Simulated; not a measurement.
# hypothetical KMn2S2: parallel and opposed starts, part 2 of 3

Aim: find out whether hypothetical KMn2S2 carries moments, and which collinear order costs least.

Plane-wave spin-polarised DFT; first run at PBE with U = 4 eV on Mn d; each input names its own settings.

So far. Step 3 (Relaxing the structure): Little changed from the start: no atom moved by 0.005 Å and no cell edge by 0.1 %. The relaxed cell has a = 4.169, c = 13.650 Å (conventional setting).

### Step 4. Start 1: ferro ++

Level of this step: PBE with U = 4 eV on Mn d; plane-wave spin-polarised DFT, collinear, default PAW files, self-consistent single point.

A self-consistent run from these starting moments shows which magnetic state they lead to.

All moments start parallel, the simplest order.

Contents of input.yaml:

```yaml
crystal:
  lattice:
    - [-2.08443629, 2.08443629, 6.82510404]
    - [2.08443629, -2.08443629, 6.82510404]
    - [2.08443629, 2.08443629, -6.82510404]
  atoms:
    - { symbol: K, position: [0.0, 0.0, 0.0] }
    - { symbol: Mn, position: [0.25, 0.75, 0.5], spin: 4.5 }
    - { symbol: Mn, position: [0.75, 0.25, 0.5], spin: 4.5 }
    - { symbol: S, position: [0.35415069, 0.35415069, 0.0] }
    - { symbol: S, position: [0.64584931, 0.64584931, 0.0] }
magnetization:
  spin_polarized: true
kpoints:
  mp_grid: { grid: [10, 10, 10] }
hamiltonian:
  xc: pbe
  hubbard: { sites: [{ species: Mn, l: d, u_eff: 4.0 }] }
scf:
  occupations: { method: fermi_dirac, width: 0.05 }
checkpoint:
  write: ground.run
  compress: false
  write_wavefunctions: false
  write_every: 100000
output:
  write_density: true
  write_potential: true
  elf: true
  volumetric_format: npy
```

Command:

```bash
> dft run input.yaml --threads 2 --pin off --max-ram 5120MiB --backend cpu --events-out ev --progress --plain --runs-dir out
```

Numbers of over 12 decimals in the logs are rounded to 6 here.

Output:

```text
[...]
Crystal: 5 atoms, lattice volume = 118.617 Å³
Basis set: ecut = 420 eV, 2291 PW (Γ), FFT grids on a1−a2, a2, a1+a3
Bands: 36, of which v1, the nominal top of the filled ones, is band 26 counted from 1 (25 counted from 0)
Symmetry: 16 space group operations
[...]
k-points: 102 of 1000
[...]
Starting moments: Σ|m| = 9 μB on 2 of 5 sites
[...]
SCF iter   1: F=—  HF=-11140.264781 eV  |F-HF|=—  |Δ(HF+E_count)|=         —  Δρ=3.59e-2 (↑3.59e-2 ↓3.44e-2)  dr2=4.47e0  dr2_m=1.26e-1  M=9.028 μB ∫|m|=9.040 μB  β_m=1.00  ethr=3.10e-3  ⟨swp⟩=7.8  Hψ=31047  notcnv=0  defer=1
[...]
SCF iter   5: F=—  HF=-11140.078537 eV  |F-HF|=—  |Δ(HF+E_count)|=   3.11e-2  Δρ=2.09e-3 (↑2.02e-3 ↓2.09e-3)  dr2=1.91e-2  dr2_m=4.99e-4  M=9.094 μB ∫|m|=9.201 μB  β_m=0.30  ethr=8.60e-5  ⟨swp⟩=2.0  Hψ=8575  notcnv=0  defer=446
[...]
spin-set hold released at iteration 5 (site moments contracting): the magnetisation degrees of freedom join the quasi-Newton model from the next iteration; the mixer history was flushed
SCF iter   6: F=—  HF=-11140.094940 eV  |F-HF|=—  |Δ(HF+E_count)|=   1.64e-2  Δρ=1.95e-3 (↑1.73e-3 ↓1.95e-3)  dr2=1.27e-2  dr2_m=1.22e-3  M=9.087 μB ∫|m|=9.189 μB  β_m=0.65  ethr=3.75e-5  ⟨swp⟩=1.7  Hψ=8084  notcnv=0  defer=446
[...]
SCF iter  15: F=-11140.149901 eV  HF=-11140.149901 eV  |F-HF|=6.08e-10  |Δ(HF+E_count)|=   2.93e-8  Δρ=1.39e-6 (↑7.89e-7 ↓1.39e-6)  dr2=1.32e-8  dr2_m=4.37e-10  M=9.062 μB ∫|m|=9.119 μB  ethr=1.37e-10  ⟨swp⟩=1.0  Hψ=17455  notcnv=0
SCF 1 converged in 15 iterations: F = -11140.149901 eV  dr2 = 1.32e-8
[...]
Symmetry: 8 space group operations
k-points: 102 of 1000 (time reversal used)
[...]
SCF iter   7: F=-11140.189332 eV  HF=-11140.189332 eV  |F-HF|=5.06e-9  |Δ(HF+E_count)|=  5.09e-11  Δρ=2.61e-6 (↑2.61e-6 ↓1.21e-6)  dr2=6.29e-9  dr2_m=3.15e-9  M=9.021 μB ∫|m|=9.070 μB  ethr=1.23e-11  ⟨swp⟩=1.9  Hψ=23059  notcnv=0
SCF 2 converged in 7 iterations: F = -11140.189332 eV  dr2 = 6.29e-9
[...]
SCF iter   2: F=-11140.189332 eV  HF=-11140.189332 eV  |F-HF|=7.17e-10  |Δ(HF+E_count)|=  2.22e-10  Δρ=1.82e-6 (↑1.31e-6 ↓1.82e-6)  dr2=3.34e-9  dr2_m=2.29e-9  M=9.021 μB ∫|m|=9.070 μB  ethr=1.23e-11  ⟨swp⟩=4.4  Hψ=17344  notcnv=0
SCF 3 converged in 2 iterations: F = -11140.189332 eV  dr2 = 3.34e-9
SCF converged after 2 iterations
Magnetization: 9.0212 μB (30.0106 up, 20.9894 down)
Absolute magnetization: 9.0712 μB (∫|ρ↑−ρ↓|, with the PAW one-centre terms)
[...]
Per-site moments (μB) at R_I (Å): [(0.012430, 1.467325), (4.251933, 1.040780), (3.748211, 1.040780), (0.051760, 1.040780), (0.051760, 1.040780)]
Free energy (F): -11140.189332 eV
[...]
Internal energy: -11140.186413 eV  (E = F + TS)
E sigma→0 (E₀):  -11140.187872 eV
Entropy (-TS):   -0.002919 eV (-0.584 meV/atom)
Fermi energy:    7.854721 eV
[...]
--- Band table (eV; the first three rows and the last of 204) ---
  k-point 0 ↑: bands = [... 22 lower, 3.7808, 4.0255, 4.5020, 4.5020, 4.9877, 6.5082, 6.5082, 6.5904, ... 6 higher]
  k-point 1 ↑: bands = [... 22 lower, 3.6722, 3.9843, 4.0723, 4.3314, 5.1600, 6.1873, 6.2815, 6.5307, ... 6 higher]
  k-point 2 ↑: bands = [... 22 lower, 3.4074, 3.4447, 3.8878, 3.9929, 5.2407, 5.7597, 5.8580, 6.3035, ... 6 higher]
  k-point 101 ↓: bands = [... 22 lower, 8.9854, 9.4738, 10.1568, 10.4212, 10.4373, 10.5805, 10.5805, 11.3767, ... 6 higher]
Occupation matrices written to <dir>
```

Elapsed: 5.2 min, on 2 threads of Arm Neoverse V2, shared host; peak memory 2.2 GiB.

Site moment by atom:

| atom | site moment (μB) |
| --- | --- |
| K1 | 0.01 |
| Mn2 | 4.25 |
| Mn3 | 3.75 |
| S4 | 0.05 |
| S5 | 0.05 |

The run ends ferromagnetic, with moments up to 4.25 μB.

Spin density in the ac plane of the conventional cell at fractional y = 0.000, with atoms of K and Mn and S within 0.2 Å of it.

Values in e/Å³, 24 rows by 14 columns, each cell a mean:
```
0.0 0.0 0.0 0.0 0.0 0.0 0.0 0.0 0.0 0.0 0.0 0.0 0.0 0.0
0.0 0.0 0.0 0.0 0.0 0.0 0.0 0.0 0.0 0.0 0.0 0.0 0.0 0.0
0.0 0.0 0.0 0.0 0.0 0.0 0.0 0.0 0.0 0.0 0.0 0.0 0.0 0.0
0.0 0.0 0.0 0.0 0.0 0.0 0.1 0.1 0.1 0.0 0.0 0.0 0.0 0.0
0.0 0.0 0.0 0.1 0.1 0.3 0.6 0.7 0.4 0.2 0.1 0.0 0.0 0.0
0.0 0.0 0.0 0.1 0.4 1.4 4.0 5.4 2.6 0.8 0.2 0.1 0.0 0.0
0.0 0.0 0.0 0.1 0.3 1.0 2.9 3.8 1.9 0.6 0.1 0.0 0.0 0.0
0.0 0.0 0.0 0.0 0.1 0.1 0.3 0.3 0.2 0.1 0.0 0.0 0.0 0.0
0.0 0.0 0.0 0.0 0.0 0.0 0.0 0.0 0.0 0.0 0.0 0.0 0.0 0.0
0.0 0.0 0.0 0.0 0.0 0.0 0.0 0.0 0.0 0.0 0.0 0.0 0.0 0.0
0.0 0.0 0.0 0.0 0.0 0.0 0.0 0.0 0.0 0.0 0.0 0.0 0.0 0.0
0.0 0.0 0.0 0.0 0.0 0.0 0.0 0.0 0.0 0.0 0.0 0.0 0.0 0.0
0.0 0.0 0.0 0.0 0.0 0.0 0.0 0.0 0.0 0.0 0.0 0.0 0.0 0.0
0.0 0.0 0.0 0.0 0.0 0.0 0.0 0.0 0.0 0.0 0.0 0.0 0.0 0.0
0.0 0.0 0.0 0.0 0.0 0.0 0.0 0.0 0.0 0.0 0.0 0.0 0.0 0.0
0.0 0.0 0.0 0.0 0.0 0.0 0.0 0.1 0.0 0.0 0.0 0.0 0.0 0.0
0.0 0.0 0.0 0.0 0.1 0.3 0.6 0.7 0.4 0.2 0.0 0.0 0.0 0.0
0.0 0.0 0.0 0.1 0.3 1.5 4.6 6.0 3.0 0.8 0.2 0.0 0.0 0.0
0.0 0.0 0.0 0.1 0.3 1.1 3.1 4.1 2.1 0.6 0.2 0.0 0.0 0.0
0.0 0.0 0.0 0.0 0.1 0.2 0.3 0.3 0.2 0.1 0.1 0.0 0.0 0.0
0.0 0.0 0.0 0.0 0.0 0.0 0.0 0.0 0.0 0.0 0.0 0.0 0.0 0.0
0.0 0.0 0.0 0.0 0.0 0.0 0.0 0.0 0.0 0.0 0.0 0.0 0.0 0.0
0.0 0.0 0.0 0.0 0.0 0.0 0.0 0.0 0.0 0.0 0.0 0.0 0.0 0.0
0.0 0.0 0.0 0.0 0.0 0.0 0.0 0.0 0.0 0.0 0.0 0.0 0.0 0.0
```
Columns run along a (4.2 Å), rows up along c (13.7 Å), edges of the conventional cell, whose origin can differ from the input's. Atoms in or near the plane, at fractional coordinates: K at (0.00, 0.00), Mn at (0.50, 0.25), Mn at (0.50, 0.75), S at (0.00, 0.35), S at (0.00, 0.65).

Valence density in the ac plane of the conventional cell at fractional y = 0.000, with atoms of K and Mn and S within 0.2 Å of it. It is the smooth field of the valence electrons, not physical close to the nuclei.

Ten steps, logarithmic in the rise over the least value, from '0' (0 e/Å³) to '9' (19 e/Å³), each cell a mean:
```
65420000001356
32100000000123
00000000000000
00000000000000
00001345421000
00113799852100
22213689742122
33322223212333
23321100012343
33321000001233
11100000000011
00000000000000
00000000000000
22110000000122
33321000001233
23331100112343
33322345422233
21113799852111
00013689742100
00001123210000
00000000000000
00000000000000
44210000000134
66420000001356
```
Columns run along a (4.2 Å), rows up along c (13.7 Å), edges of the conventional cell, whose origin can differ from the input's. Atoms in or near the plane, at fractional coordinates: K at (0.00, 0.00), Mn at (0.50, 0.25), Mn at (0.50, 0.75), S at (0.00, 0.35), S at (0.00, 0.65).

ELF in the ac plane of the conventional cell at fractional y = 0.000, with atoms of K and Mn and S within 0.2 Å of it. It is the smooth field of the valence electrons, not physical close to the nuclei.

Ten even steps from '_' (0.01) to '@' (0.86), each cell a mean:
```
@@@@@@##::__________==%%@@@@
%%##++::____________..--**##
..________________________..
________..............______
____......::--==--::......__
----::..::++%%@@##==....::--
####++::::==##%%**--..==**##
++##@@##--::::::::::++%%%%**
..++@@@@##--....::++%%@@%%--
@@@@@@@@**--..__..++%%@@@@@@
%%%%##++--..______::==**##%%
::....________________....::
----::::..__________..::----
@@@@%%##==::______--**%%@@@@
##%%@@@@##--..__::++%%@@@@##
..++@@@@**--....::==%%@@%%--
##%%%%**--::--==--::==##@@##
****==::::++%%@@##==::--++**
::::....::++##%%**--....::::
____........::::::......____
__________..........________
::::____________________..::
@@%%##--____________..++%%@@
%%@@@@%%--________..++@@@@%%
```
Columns run along a (4.2 Å), rows up along c (13.7 Å), edges of the conventional cell, whose origin can differ from the input's. Atoms in or near the plane, at fractional coordinates: K at (0.00, 0.00), Mn at (0.50, 0.25), Mn at (0.50, 0.75), S at (0.00, 0.35), S at (0.00, 0.65).

### Step 5. Start 2: antiferro +−

Opposed moments come next; the k mesh has the same density, so that energies compare.

The shells start from the occupation matrices of the lowest run so far, in the hope that the orders share one orbital state.

Contents of input.yaml:

```yaml
crystal:
  lattice:
    - [-2.08443629, 2.08443629, 6.82510404]
    - [2.08443629, -2.08443629, 6.82510404]
    - [2.08443629, 2.08443629, -6.82510404]
  atoms:
    - { symbol: K, position: [0.0, 0.0, 0.0] }
    - { symbol: Mn, position: [0.25, 0.75, 0.5], spin: 4.5 }
    - { symbol: Mn, position: [0.75, 0.25, 0.5], spin: -4.5 }
    - { symbol: S, position: [0.35415069, 0.35415069, 0.0] }
    - { symbol: S, position: [0.64584931, 0.64584931, 0.0] }
magnetization:
  spin_polarized: true
kpoints:
  mp_grid: { grid: [10, 10, 10] }
hamiltonian:
  xc: pbe
  hubbard:
    occupation_matrices:
      a1_more:
        matrix:
          - [0.9958, 0.0, 0.0, 0.0, 0.0]
          - [0.0, 0.9913, 0.0, 0.0, 0.0]
          - [0.0, 0.0, 0.9913, 0.0, 0.0]
          - [0.0, 0.0, 0.0, 0.9908, 0.0]
          - [0.0, 0.0, 0.0, 0.0, 0.9947]
      a1_less:
        matrix:
          - [0.0589, 0.0, 0.0, 0.0, 0.0]
          - [0.0, 0.0745, 0.0, 0.0, 0.0]
          - [0.0, 0.0, 0.0745, 0.0, 0.0]
          - [0.0, 0.0, 0.0, 0.0651, 0.0]
          - [0.0, 0.0, 0.0, 0.0, 0.1585]
      a2_more:
        matrix:
          - [0.9902, 0.0, 0.0, 0.0, 0.0]
          - [0.0, 0.9818, 0.0, 0.0, 0.0]
          - [0.0, 0.0, 0.9818, 0.0, 0.0]
          - [0.0, 0.0, 0.0, 0.9774, 0.0]
          - [0.0, 0.0, 0.0, 0.0, 0.9786]
      a2_less:
        matrix:
          - [0.0208, 0.0, 0.0, 0.0, 0.0]
          - [0.0, 0.0451, 0.0, 0.0, 0.0]
          - [0.0, 0.0, 0.0451, 0.0, 0.0]
          - [0.0, 0.0, 0.0, 0.0444, 0.0]
          - [0.0, 0.0, 0.0, 0.0, 0.698]
    sites:
      - { site: 1, l: d, u_eff: 4.0, starting_ns: [{ spin: up, occupation_matrix: a1_more }, { spin: down, occupation_matrix: a1_less }] }
      - { site: 2, l: d, u_eff: 4.0, starting_ns: [{ spin: up, occupation_matrix: a2_less }, { spin: down, occupation_matrix: a2_more }] }
scf:
  occupations: { method: fermi_dirac, width: 0.05 }
  lower_state_search: "off"
checkpoint:
  write: ground.run
  compress: false
  write_wavefunctions: false
  write_every: 100000
```

Output:

```text
Warning: crystal.symmetry: narrowed to the stabiliser of the occupation matrices — unitary ops 8 → 8, anti-unitary 8 → 0; lowered by the specified shells (site 1, l: d), (site 2, l: d); largest admitted image defect 8.9e-16, smallest excluded 5.4e-1 — at a splitting's scale: the group the occupation matrices' own texture admits
[...]
Crystal: 5 atoms, lattice volume = 118.617 Å³
Basis set: ecut = 420 eV, 2291 PW (Γ), FFT grids on a1+a3, a2+a3, a3
Bands: 36, of which v1, the nominal top of the filled ones, is band 26 counted from 1 (25 counted from 0)
Symmetry: 8 space group operations
[...]
k-points: 102 of 1000 (time reversal used)
[...]
Starting moments: Σ|m| = 9 μB on 2 of 5 sites
Starting magnetic order: antiferromagnet; an inversion exchanges its spin sublattices: spin-degenerate at every k-point
[...]
SCF iter   1: F=—  HF=-11141.131344 eV  |F-HF|=—  |Δ(HF+E_count)|=         —  Δρ=7.10e-2 (↑7.10e-2 ↓2.81e-2)  dr2=8.84e0  dr2_m=8.76e-1  M=1.000 μB ∫|m|=8.582 μB  β_m=0.30  ethr=3.10e-3  ⟨swp⟩=7.3  Hψ=31150  notcnv=0  defer=15
[...]
spin=Collinear: Resta preconditioning applied to the charge; magnetization (m = ρ↑ − ρ↓) channel mixes plain (no charge-response kernel on spin).
SCF iter   2: F=—  HF=-11139.917844 eV  |F-HF|=—  |Δ(HF+E_count)|=    1.21e0  Δρ=3.01e-2 (↑3.01e-2 ↓1.85e-2)  dr2=8.73e-1  dr2_m=4.64e-1  M=0.920 μB ∫|m|=8.754 μB  β_m=0.30  ethr=3.10e-3  ⟨swp⟩=3.2  Hψ=17173  notcnv=0  defer=606
[...]
SCF iter  15: F=-11140.247084 eV  HF=-11140.247084 eV  |F-HF|=1.44e-8  |Δ(HF+E_count)|=   2.74e-8  Δρ=3.34e-6 (↑1.97e-6 ↓3.34e-6)  dr2=4.64e-8  dr2_m=1.45e-9  M=0.994 μB ∫|m|=8.665 μB  ethr=1.96e-10  ⟨swp⟩=2.6  Hψ=13719  notcnv=0
SCF 1 converged in 15 iterations: F = -11140.247084 eV  dr2 = 4.64e-8
[...]
SCF converged after 15 iterations
Magnetization: 0.9942 μB (25.9971 up, 25.0029 down)
Absolute magnetization: 8.6641 μB (∫|ρ↑−ρ↓|, with the PAW one-centre terms)
[...]
Per-site moments (μB) at R_I (Å): [(0.00230233, 1.467325), (4.324683, 1.040780), (-3.394283, 1.040780), (0.041267, 1.040780), (0.041267, 1.040780)]
Free energy (F): -11140.247084 eV
[...]
Internal energy: -11140.245153 eV  (E = F + TS)
E sigma→0 (E₀):  -11140.246119 eV
Entropy (-TS):   -0.001931 eV (-0.386 meV/atom)
Fermi energy:    7.856221 eV
[...]
--- Specified on-site occupations, and those of the state reported ---
  electrons in the specified blocks: 11.1586 specified, 11.2074 found
  site 2 (l=d) ↑: largest change of an orbital's occupation 0.2053; electrons 0.8534 specified, 1.0677 found; spectral distance 0.2054
  site 1 (l=d) ↓: largest change of an orbital's occupation 0.0700; electrons 0.4315 specified, 0.3718 found; spectral distance 0.0731
[...]
Occupation matrices written to <dir>
```

Elapsed: 57 s, on 2 threads; peak memory 0.95 GiB; 1.9 min of CPU time.

Site moment by atom:

| atom | site moment (μB) |
| --- | --- |
| K1 | 0.00 |
| Mn2 | 4.32 |
| Mn3 | -3.39 |
| S4 | 0.04 |
| S5 | 0.04 |

The run ends ferrimagnetic, with moments up to 4.32 μB, 11.6 meV an atom below the first run in free energy.

### Step 6. Start 3: antiferro q=(0,0,1/2) +−+−

Wavevectors q are in fractions of the reciprocal vectors of the first cell as typed.

The shells start from the occupation matrices of the lowest run so far, in the hope that the orders share one orbital state.

The cell is doubled to 10 atoms to hold this order.

Contents of input.yaml:

```yaml
crystal:
  lattice:
    - [-2.08443629, 2.08443629, 6.82510404]
    - [2.08443629, -2.08443629, 6.82510404]
    - [4.16887258, 4.16887258, -13.65020808]
  atoms:
    - { symbol: K, position: [0.0, 0.0, 0.0] }
    - { symbol: K, position: [0.0, 0.0, 0.5] }
    - { symbol: Mn, position: [0.25, 0.75, 0.25], spin: 4.5 }
    - { symbol: Mn, position: [0.25, 0.75, 0.75], spin: -4.5 }
    - { symbol: Mn, position: [0.75, 0.25, 0.25], spin: 4.5 }
    - { symbol: Mn, position: [0.75, 0.25, 0.75], spin: -4.5 }
    - { symbol: S, position: [0.35415069, 0.35415069, 0.0] }
    - { symbol: S, position: [0.35415069, 0.35415069, 0.5] }
    - { symbol: S, position: [0.64584931, 0.64584931, 0.0] }
    - { symbol: S, position: [0.64584931, 0.64584931, 0.5] }
magnetization:
  spin_polarized: true
kpoints:
  mp_grid: { grid: [10, 10, 5] }
hamiltonian:
  xc: pbe
  hubbard:
    occupation_matrices:
      a1_more:
        matrix:
          - [0.9963, 0.0, 0.0, 0.0, 0.0]
          - [0.0, 0.9914, 0.0, 0.0, 0.0]
          - [0.0, 0.0, 0.9914, 0.0, 0.0]
          - [0.0, 0.0, 0.0, 0.9913, 0.0]
          - [0.0, 0.0, 0.0, 0.0, 0.9932]
      a1_less:
        matrix:
          - [0.0447, 0.0, 0.0, 0.0, 0.0]
          - [0.0, 0.08, 0.0, 0.0, 0.0]
          - [0.0, 0.0, 0.08, 0.0, 0.0]
          - [0.0, 0.0, 0.0, 0.0786, 0.0]
          - [0.0, 0.0, 0.0, 0.0, 0.0885]
      a2_more:
        matrix:
          - [0.9802, 0.0, 0.0, 0.0, 0.0]
          - [0.0, 0.9678, 0.0, 0.0, 0.0]
          - [0.0, 0.0, 0.9678, 0.0, 0.0]
          - [0.0, 0.0, 0.0, 0.9656, 0.0]
          - [0.0, 0.0, 0.0, 0.0, 0.9229]
      a2_less:
        matrix:
          - [0.0252, 0.0, 0.0, 0.0, 0.0]
          - [0.0, 0.0475, 0.0, 0.0, 0.0]
          - [0.0, 0.0, 0.0475, 0.0, 0.0]
          - [0.0, 0.0, 0.0, 0.0442, 0.0]
          - [0.0, 0.0, 0.0, 0.0, 0.9033]
    sites:
      - { site: 2, l: d, u_eff: 4.0, starting_ns: [{ spin: up, occupation_matrix: a1_more }, { spin: down, occupation_matrix: a1_less }] }
      - { site: 3, l: d, u_eff: 4.0, starting_ns: [{ spin: up, occupation_matrix: a1_less }, { spin: down, occupation_matrix: a1_more }] }
      - { site: 4, l: d, u_eff: 4.0, starting_ns: [{ spin: up, occupation_matrix: a2_more }, { spin: down, occupation_matrix: a2_less }] }
      - { site: 5, l: d, u_eff: 4.0, starting_ns: [{ spin: up, occupation_matrix: a2_less }, { spin: down, occupation_matrix: a2_more }] }
scf:
  occupations: { method: fermi_dirac, width: 0.05 }
  lower_state_search: "off"
checkpoint:
  write: ground.run
  compress: false
  write_wavefunctions: false
  write_every: 100000
```

Output:

```text
[...]
Crystal: 10 atoms, lattice volume = 237.234 Å³
Basis set: ecut = 420 eV, 4621 PW (Γ), FFT grids on a1+a2+a3, a2, −a1+a2
Bands: 72, of which v1, the nominal top of the filled ones, is band 51 counted from 1 (50 counted from 0)
Symmetry: 4 space group operations
k-points: 93 of 500 (time reversal used)
[...]
Free energy (F): -22280.664374 eV
[...]
Internal energy: -22280.660398 eV  (E = F + TS)
E sigma→0 (E₀):  -22280.662386 eV
Entropy (-TS):   -0.003976 eV (-0.398 meV/atom)
Fermi energy:    7.857875 eV
[...]
--- Specified on-site occupations, and those of the state reported ---
  electrons in the specified blocks: 22.4148 specified, 22.4294 found
[...]
Occupation matrices written to <dir>
[key lines of the parts left out:]
SCF converged after 18 iterations
Magnetization: 0.0000 μB (51.0000 up, 51.0000 down)
```

Wall time 2.5 min (2 threads); peak memory 2.2 GiB; 5 min of CPU time.

Site moment by atom:

| atom | site moment (μB) |
| --- | --- |
| K1 | 0.00 |
| K2 | 0.00 |
| Mn3 | 4.23 |
| Mn4 | -4.23 |
| Mn5 | 3.59 |
| Mn6 | -3.59 |
| S7 | 0.00 |
| S8 | 0.00 |
| S9 | 0.00 |
| S10 | 0.00 |

The program warns that the typed orbital occupations were not kept in this run.

The run ends antiferromagnetic, with moments up to 4.23 μB, 28.6 meV an atom below the first run in free energy.

(Part 2 of 3 ends here.)

[Logs and program files are shortened in this print: banners, set-up blocks, solver, clock and traceback lines can be left out without a mark of their own.]

[Logs are printed without paths, hosts, clocks, repeated set-up lines and the standing remarks that a program may print on its own settings, such as how far it seeks lower states.]

[Hosts, paths, dates, database ids (printed as entryN), source tags and the programs' standing remarks are cut or masked in the printed files.]

[Where a cell is said to come from a database of computed structures, the database is the Materials Project.]
